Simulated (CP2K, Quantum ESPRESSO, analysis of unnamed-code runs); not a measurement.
# Where Al_i (4-fold void) puts its levels in AlN (F-43m) (CP2K)

Question: at which Fermi levels does Al_i (4-fold void) in AlN (F-43m) change its charge? Model: a cell of 64 host atoms with 1 Al put in.

Main program and level: CP2K 2026.2; CP2K Gaussian and plane waves DFT, PBEsol, SR-DZVP basis, GTH potentials; charged supercells in a uniform background, point-charge correction with alignment at far sites; energies and band edges count from a defect-free reference that was run again at each level.

The structure was built from a prototype and need not be the compound's stable phase.

**1. Starting point**

The cell holds 65 atoms: 33 Al and 32 N. Cell: a = 8.760 Å, b = 8.760 Å, c = 8.760 Å, α = 90.0°, β = 90.0°, γ = 90.0°. It derives from AlN (space group F-43m). Nearest the centre at fractional (0.374, 0.625, 0.374): Al65 at 0.00 Å, Al19 at 1.90 Å, Al50 at 1.90 Å, Al28 at 1.90 Å, Al57 at 1.91 Å, N23 at 2.19 Å, N8 at 2.19 Å, N21 at 2.19 Å.

Screening for the image-charge correction: ε∞ = 4.61, ε0 = 8.37, from a response run on this crystal (DFPT, PBEsol, Quantum ESPRESSO) at that run's own cell.

The cell's shortest repeat is 8.8 Å.

The lattice is that of the generated start and is not relaxed at this level, so the cell is under some stress. The defect cells started from host positions that belonged to a slightly different cell and were relaxed from there (far atoms can keep part of that offset, which is not corrected); the defect-free reference was therefore run again, with its atoms relaxed in this cell from the symmetric sites after random displacements of about 0.02 Å, and all energies, band edges, site potentials and the largest displacements by state count from it. The distances above are those of the first positions.

**2. Band edges**

Levels are counted from the valence top, which comes from the defect-free supercell, zone centre alone; the energy of the host comes from the defect-free supercell at the defects' own k-points, so that the host's part of the sampling error cancels.

The reference run again (same program, basis, grids and k-point as the defect cells; input and log not shown here) gives a total energy of -10526.648 eV, 0.130 eV below the mismatched cell, a highest filled level at 5.712 eV and a lowest empty one at 8.847 eV on its own zero.

The gap at this level is 3.14 eV.

Test of the sampling: at the zone centre alone the host's energy lies 16 meV an atom above its value on a dense mesh of the primitive cell, both taken in plane waves, close enough for the relaxations, while formation energies at this sampling may be off by a tenth of an eV or more.

**3. Relaxing each charge state**

Each state starts from the atoms near the defect displaced at random, so that no symmetry of the ideal site is imposed. An odd electron count needs spin polarisation, and the total moment is held fixed to keep the state apart from its neighbours in spin. Charge +2 is shown in full.

The input, defect.inp:

```
&GLOBAL
  PROJECT defect
  RUN_TYPE GEO_OPT
  PRINT_LEVEL LOW
&END GLOBAL
&FORCE_EVAL
  METHOD QS
  &DFT
    BASIS_SET_FILE_NAME BASIS_MOLOPT
    POTENTIAL_FILE_NAME GTH_POTENTIALS
    UKS T
    MULTIPLICITY 2
    CHARGE 2
    &MGRID
      CUTOFF 500
      REL_CUTOFF 45
      NGRIDS 5
    &END MGRID
    &QS
      METHOD GPW
      EPS_DEFAULT 1.0E-10
      EXTRAPOLATION USE_PREV_P
    &END QS
    &SCF
      SCF_GUESS ATOMIC
      EPS_SCF 1.0E-5
      MAX_SCF 150
      ADDED_MOS 16 16
      CHOLESKY OFF
      EPS_EIGVAL 1.0E-7
      &DIAGONALIZATION ON
        ALGORITHM STANDARD
      &END DIAGONALIZATION
      &MIXING ON
        METHOD BROYDEN_MIXING
        ALPHA 0.2
        BETA 1.5
        NBUFFER 8
      &END MIXING
      &SMEAR ON
        METHOD FERMI_DIRAC
        ELECTRONIC_TEMPERATURE [K] 116.045
        FIXED_MAGNETIC_MOMENT 1
      &END SMEAR
    &END SCF
    &XC
      &XC_FUNCTIONAL
        &GGA_X_PBE_SOL
        &END GGA_X_PBE_SOL
        &GGA_C_PBE_SOL
        &END GGA_C_PBE_SOL
      &END XC_FUNCTIONAL
    &END XC
    &PRINT
      &KPOINTS ON
      &END KPOINTS
      &MULLIKEN ON
        &EACH
          QS_SCF 0
          GEO_OPT 0
          CELL_OPT 0
          MD 0
        &END EACH
        ADD_LAST NUMERIC
      &END MULLIKEN
      &MO ON
        ENERGIES T
        OCCUPATION_NUMBERS T
        &EACH
          QS_SCF 0
          GEO_OPT 0
          CELL_OPT 0
          MD 0
        &END EACH
        ADD_LAST NUMERIC
      &END MO
      &E_DENSITY_CUBE ON
        STRIDE 2 2 2
        &EACH
          QS_SCF 0
          GEO_OPT 0
          CELL_OPT 0
          MD 0
        &END EACH
        ADD_LAST NUMERIC
      &END E_DENSITY_CUBE
      &V_HARTREE_CUBE ON
        STRIDE 2 2 2
        &EACH
          QS_SCF 0
          GEO_OPT 0
          CELL_OPT 0
          MD 0
        &END EACH
        ADD_LAST NUMERIC
      &END V_HARTREE_CUBE
    &END PRINT
  &END DFT
  &SUBSYS
    &CELL
      A 8.7600000000 0.0000000000 0.0000000000
      B 0.0000000000 8.7600000000 0.0000000000
      C 0.0000000000 0.0000000000 8.7600000000
      PERIODIC XYZ
    &END CELL
    &COORD
      Al  -0.0123153281 -0.0122445625 -0.0125035000
      Al  -0.0124943281 2.1845954375 2.1843825000
      Al  2.2302193545 -0.0332240955 2.1860759729
      Al  2.1845246719 2.1841874375 -0.0128445000
      N   1.0862666719 1.0861634375 3.2828235000
      N   1.0734870773 3.3271188235 1.1056233364
      N   3.2829766719 1.0858094375 1.0859835000
      N   3.2424898614 3.2938877799 3.2554690104
      Al  -0.0125063281 -0.0123435625 4.3815105000
      Al  -0.0127853281 2.1847054375 6.5791465000
      Al  2.1845906719 -0.0130225625 6.5786785000
      Al  2.1995311543 2.1425102779 4.4037543103
      N   1.0861776719 1.0863324375 7.6776725000
      N   1.1319403870 3.2910469218 5.4621097109
      N   3.2830956719 1.0862014375 5.4804475000
      N   3.2834256719 3.2829144375 7.6778485000
      Al  -0.0122123281 4.3813414375 -0.0132485000
      Al  -0.0131767251 6.6291989870 2.1819089068
      Al  2.1445095613 4.4005082518 2.1600966045
      Al  2.1366592249 6.5789055648 -0.0277224136
      N   1.0447913975 5.4962954990 3.3068177039
      N   1.0619350635 7.6338940870 1.0849701135
      N   3.2654828589 5.4909138004 1.0401862529
      N   3.3209480941 7.6548883029 3.2590268522
      Al  0.0059930345 4.3377883876 4.3957715106
      Al  -0.0123853281 6.5788884375 6.5790435000
      Al  2.1419287962 4.3695205428 6.5561521527
      Al  2.1756358895 6.5323415336 4.3971582036
      N   1.0864186719 5.4803764375 7.6776085000
      N   1.0372901957 7.6811549277 5.4916509778
      N   3.3218206786 5.4746314644 5.4491963270
      N   3.2834746719 7.6777274375 7.6778615000
      Al  4.3819116719 -0.0128575625 -0.0126755000
      Al  4.3674017418 2.1464654481 2.2143735047
      Al  6.5785196719 -0.0124405625 2.1845195000
      Al  6.5789826719 2.1850284375 -0.0125595000
      N   5.4801856719 1.0862074375 3.2836225000
      N   5.4625319354 3.3300611478 1.0827023353
      N   7.6777546719 1.0862394375 1.0861255000
      N   7.6776846719 3.2830834375 3.2835285000
      Al  4.3776325176 -0.0204738333 4.3326359381
      Al  4.3821176719 2.1842144375 6.5790185000
      Al  6.5791316719 -0.0130265625 6.5787045000
      Al  6.5786816719 2.1844284375 4.3823195000
      N   5.4809646719 1.0858324375 7.6779755000
      N   5.4513312659 3.3193980459 5.4617733689
      N   7.6779036719 1.0860354375 5.4808035000
      N   7.6778296719 3.2836024375 7.6776135000
      Al  4.3324242787 4.3826874159 -0.0050087647
      Al  4.3450088865 6.6100337805 2.1981209410
      Al  6.6132794516 4.3838834502 2.2209106476
      Al  6.5787566719 6.5784664375 -0.0123865000
      N   5.4643361073 5.5190176054 3.2558096227
      N   5.5118107247 7.6965722054 1.1203633166
      N   7.6780306719 5.4802794375 1.0858085000
      N   7.6771616719 7.6782604375 3.2835565000
      Al  4.4277669881 4.3763305224 4.4007863578
      Al  4.4087513698 6.5439472703 6.5556710938
      Al  6.5791576719 4.3817964375 6.5788595000
      Al  6.5521448603 6.5376682380 4.3892685458
      N   5.4806356719 5.4805164375 7.6777745000
      N   5.4386336238 7.7008241251 5.4649955299
      N   7.6775666719 5.4810924375 5.4806125000
      N   7.6778066719 7.6777634375 7.6780905000
      Al  3.2915913387 5.4920098162 3.3248830411
    &END COORD
    &KIND Al
      BASIS_SET DZVP-MOLOPT-SR-GTH-q3
      POTENTIAL GTH-PBE-q3
    &END KIND
    &KIND N
      BASIS_SET DZVP-MOLOPT-SR-GTH-q5
      POTENTIAL GTH-PBE-q5
    &END KIND
    &PRINT
      &ATOMIC_COORDINATES ON
      &END ATOMIC_COORDINATES
      &CELL ON
      &END CELL
    &END PRINT
  &END SUBSYS
  &PRINT
    &FORCES ON
    &END FORCES
  &END PRINT
&END FORCE_EVAL
&MOTION
  &GEO_OPT
    OPTIMIZER BFGS
    MAX_ITER 80
    MAX_FORCE [eV*angstrom^-1] 0.04
    RMS_FORCE [eV*angstrom^-1] 0.04
    MAX_DR 5.0E-2
    RMS_DR 3.0E-2
  &END GEO_OPT
  &PRINT
    &TRAJECTORY ON
    &END TRAJECTORY
    &CELL ON
    &END CELL
    &FORCES ON
    &END FORCES
    &RESTART OFF
    &END RESTART
    &RESTART_HISTORY OFF
    &END RESTART_HISTORY
  &END PRINT
&END MOTION
```

Run with:

```console
$ OMP_NUM_THREADS=1 cp2k.psmp -i defect.inp -o defect.out
```

Numbers of over 12 decimals in the logs are rounded to 6 here.

The log of the run:

```text
CP2K| version string:                                       CP2K version 2026.2
 CP2K| Input file name                                                defect.inp

[...]
GLOBAL| Basis set file name                                        BASIS_MOLOPT
 GLOBAL| Potential file name                                      GTH_POTENTIALS
[...]
GLOBAL| Project name                                                     defect
 GLOBAL| Run type                                                        GEO_OPT
[...]
GLOBAL| Total number of message passing processes                             1
 GLOBAL| Number of threads for this process                                    1
[...]
CELL| Volume [angstrom^3]:                                           672.221376
 CELL| Vector a [angstrom]:       8.760     0.000     0.000   |a| =     8.760000
 CELL| Vector b [angstrom]:       0.000     8.760     0.000   |b| =     8.760000
 CELL| Vector c [angstrom]:       0.000     0.000     8.760   |c| =     8.760000
 CELL| Angle (b,c), alpha [degree]:                                    90.000000
 CELL| Angle (a,c), beta  [degree]:                                    90.000000
 CELL| Angle (a,b), gamma [degree]:                                    90.000000
 CELL| Numerically orthorhombic:                                             YES
 CELL| Periodicity                                                           XYZ

[...]
TOTAL NUMBERS AND MAXIMUM NUMBERS

  Total number of            - Atomic kinds:                                   2
                             - Atoms:                                         65
                             - Shell sets:                                    65
                             - Shells:                                       325
                             - Primitive Cartesian functions:                292
                             - Cartesian basis functions:                    910
                             - Spherical basis functions:                    845

  Maximum angular momentum of- Orbital basis functions:                        2
                             - Local part of the GTH pseudopotential:          2
                             - Non-local part of the GTH pseudopotential:      2

 MODULE QUICKSTEP: ATOMIC COORDINATES IN ANGSTROM

   Atom Kind Element         X             Y             Z       Z(eff)     Mass
[... as in the input ...]

 SCF PARAMETERS         Density guess:                                    ATOMIC
                        --------------------------------------------------------
                        max_scf:                                             150
                        max_scf_history:                                       0
                        max_diis:                                              4
                        --------------------------------------------------------
                        eps_scf:                                        1.00E-05
                        eps_scf_history:                                0.00E+00
                        eps_diis:                                       1.00E-01
                        eps_eigval:                                     1.00E-07
                        --------------------------------------------------------
                        level_shift [a.u.]:                             0.000000
                        added MOs                                        16   16
                        --------------------------------------------------------
                        Mixing method:                            BROYDEN_MIXING
                                                charge density mixing in g-space
                        --------------------------------------------------------
                        Smear method:                                FERMI_DIRAC
                        Electronic temperature [K]:                        116.0
                        Electronic temperature [a.u.]:                  3.67E-04
                        Accuracy threshold:                             1.00E-10
                        Fixed magnetic moment set to:                        1.0
                        --------------------------------------------------------
                        No outer SCF

 BFGS| Use rational function optimization for step estimation:                NO
 BFGS| Use model Hessian for initial guess:                                  YES
 BFGS| Restart Hessian:                                                       NO
 BFGS| Trust radius:                                                       0.472

[...]
***                     STARTING GEOMETRY OPTIMIZATION                      ***
 ***                                   BFGS                                  ***
[...]
Extrapolation method: initial_guess

 Spin 1

 Number of electrons:                                                        129
 Number of occupied orbitals:                                                129
 Number of molecular orbitals:                                               145

 Spin 2

 Number of electrons:                                                        128
 Number of occupied orbitals:                                                128
[...]
OPT| **************************************************************************

[...]
***                    GEOMETRY OPTIMIZATION COMPLETED                      ***
[...]
write_final_structure: Optimization converged, writing XYZ file gladly:
  defect-FINAL-1_8.xyz

 write_final_structure: Optimization converged, writing CIF file gladly:
  defect-FINAL-1_8.cif

 write_final_structure: Done!

                    Reevaluating energy at the minimum

 Extrapolation method: previous_p

 Spin 1

 Number of electrons:                                                        129
 Number of occupied orbitals:                                                131
 Number of molecular orbitals:                                               145

 Spin 2

 Number of electrons:                                                        128
 Number of occupied orbitals:                                                128
 Number of molecular orbitals:                                               144

 Number of orbital functions:                                                845
 Number of independent orbital functions:                                    845

 SCF WAVEFUNCTION OPTIMIZATION

  Step     Update method    Convergence         Total energy    Change
  ------------------------------------------------------------------------------
     1 Broy./Diag. 0.20E+00     0.00001085      -389.2766001374 -3.89E+02
     2 Broy./Diag. 0.20E+00     0.00000065      -389.2765712034  2.89E-05

  *** SCF run converged in     2 steps ***

  Electronic density on regular grids:       -256.9999999997        0.0000000003
  Core density on regular grids:              258.9999999675       -0.0000000325
  Total charge density on r-space grids:        1.9999999679
  Total charge density g-space grids:           1.9999999679

  Overlap energy of the core charge distribution:               1.85676e-08
  Self energy of the core charge distribution:               -981.402365
  Core Hamiltonian energy:                                    276.672759
  Hartree energy:                                             424.865894
  Exchange-correlation energy:                               -109.412859
  Electronic entropic energy:                                  -2.81607e-09
  Fermi energy:                                                 0.319455

  Total energy:                                              -389.276571
  Total energy (extrapolated to T->0):                       -389.276571

 MO| ALPHA EIGENVALUES AND OCCUPATION NUMBERS
 MO|
 MO|  Index      Eigenvalue [a.u.]        Eigenvalue [eV]             Occupation
 [... lower levels ...]
 MO|    120               0.200790               5.463783               1.000000
 MO|    121               0.201780               5.490713               1.000000
 MO|    122               0.201792               5.491045               1.000000
 MO|    123               0.205578               5.594069               1.000000
 MO|    124               0.205595               5.594529               1.000000
 MO|    125               0.205605               5.594806               1.000000
 MO|    126               0.217815               5.927037               1.000000
 MO|    127               0.217855               5.928127               1.000000
 MO|    128               0.217875               5.928692               1.000000
 MO|    129               0.317176               8.630805               1.000000
[...]
MO| Sum:                                                             129.000000
 MO| E(Fermi):            0.322793 a.u.          8.783639 eV

 MO| BETA EIGENVALUES AND OCCUPATION NUMBERS
 MO|
 MO|  Index      Eigenvalue [a.u.]        Eigenvalue [eV]             Occupation
 [... lower levels ...]
[...]
MO|    140               0.430207              11.706538               0.000000
 MO|    141               0.433527              11.796859               0.000000
 MO|    142               0.436221              11.870168               0.000000
 MO|    143               0.436246              11.870867               0.000000
 MO|    144               0.445912              12.133874               0.000000
 MO| Sum:                                                             128.000000
 MO| E(Fermi):            0.316118 a.u.          8.601996 eV
 MO| Band gap:            0.109922 a.u.          2.991133 eV

  Integrated spin density:                                          1.0000000000
  Integrated absolute spin density:                                 1.2387215469

 The sum of alpha and beta density is written in Cube    file format to the file:

 defect-ELECTRON_DENSITY-1_8.cube

 The spin density is written in Cube    file format to the file:

 defect-SPIN_DENSITY-1_8.cube

 !-----------------------------------------------------------------------------!
                     Mulliken Population Analysis

 #  Atom  Element  Kind  Atomic population (alpha,beta) Net charge  Spin moment
       1     Al       1         1.134281     1.092878     0.772842     0.041403
       2     Al       1         1.166184     1.109568     0.724249     0.056616
       3     Al       1         1.151656     1.102172     0.746172     0.049484
       4     Al       1         1.165994     1.109460     0.724546     0.056535
       5     N        2         2.832948     2.855681    -0.688629    -0.022733
       6     N        2         2.819326     2.825353    -0.644679    -0.006027
       7     N        2         2.832921     2.855649    -0.688569    -0.022728
       8     N        2         2.875790     2.889796    -0.765586    -0.014005
       9     Al       1         1.166009     1.109508     0.724483     0.056501
      10     Al       1         1.134195     1.092827     0.772978     0.041368
[...]
61     N        2         2.832991     2.855684    -0.688675    -0.022693
      62     N        2         2.841469     2.848124    -0.689593    -0.006655
      63     N        2         2.832947     2.855660    -0.688607    -0.022713
      64     N        2         2.821995     2.842702    -0.664697    -0.020706
      65     Al       1         1.132960     1.087223     0.779817     0.045737
 # Total charge and spin      129.000000   128.000000     2.000000     1.000000

 !-----------------------------------------------------------------------------!

 ENERGY| Total FORCE_EVAL ( QS ) energy [hartree]           -389.276571
```

The job ended after 38 min (1 thread of Arm Neoverse V2, shared host; peak memory 2.1 GiB).

The trajectory file begins after the first move, so step 0 below is not the start; the moves count from the displaced start. The last entry is the final structure solved once more.

Step by step:

```
step  energy less that of the first step (eV)
   0                                   0.0000
   1                                  -1.0726
   2                                  -1.1574
   3                                  -1.1792
   4                                  -1.1864
   5                                  -1.1888
   6                                  -1.1896
   7                                  -1.1901
   8                                  -1.1893
```

The atoms that moved most (Å):

```
atom      dx      dy      dz  length
Al28  -0.181   0.226   0.173   0.338
Al50   0.220   0.158  -0.199   0.336
Al19  -0.152  -0.211  -0.163   0.307
Al57   0.141  -0.188   0.172   0.291
 N46   0.128  -0.142   0.120   0.226
  N6  -0.090  -0.150  -0.119   0.212
 N23   0.016  -0.015   0.187   0.188
 N21   0.179  -0.021  -0.023   0.182
```

Neighbours of Al65 at the end:

```
atom  distance (Å)
 N23         2.054
 N53         2.055
  N8         2.055
 N24         2.059
 N21         2.060
 N31         2.060
Al50         2.228
Al57         2.228
Al19         2.229
Al28         2.231
```

(Continued in part 2 of 2.)

[Logs are printed without paths, hosts, clocks, repeated set-up lines and the standing remarks that a program may print on its own settings, such as how far it seeks lower states.]

[Hosts, paths, dates, database ids (printed as entryN), source tags and the programs' standing remarks are cut or masked in the printed files.]

[For some hosts the program warned that the k-mesh of the response run may be too coarse for force constants and the static dielectric constant; such warnings are not shown here.]

[Charge tables in the logs are Mulliken or Hirshfeld populations, whose sizes and signs can differ; where basis functions stand at a vacancy, SIESTA counts their charge against the missing atom's valence.]

[In relaxation paths of CP2K, step 0 can be the structure after the first move, since the trajectory file begins there, and the last row can be the final structure solved once more.]

[This study's Quantum ESPRESSO runs used version 7.5.]
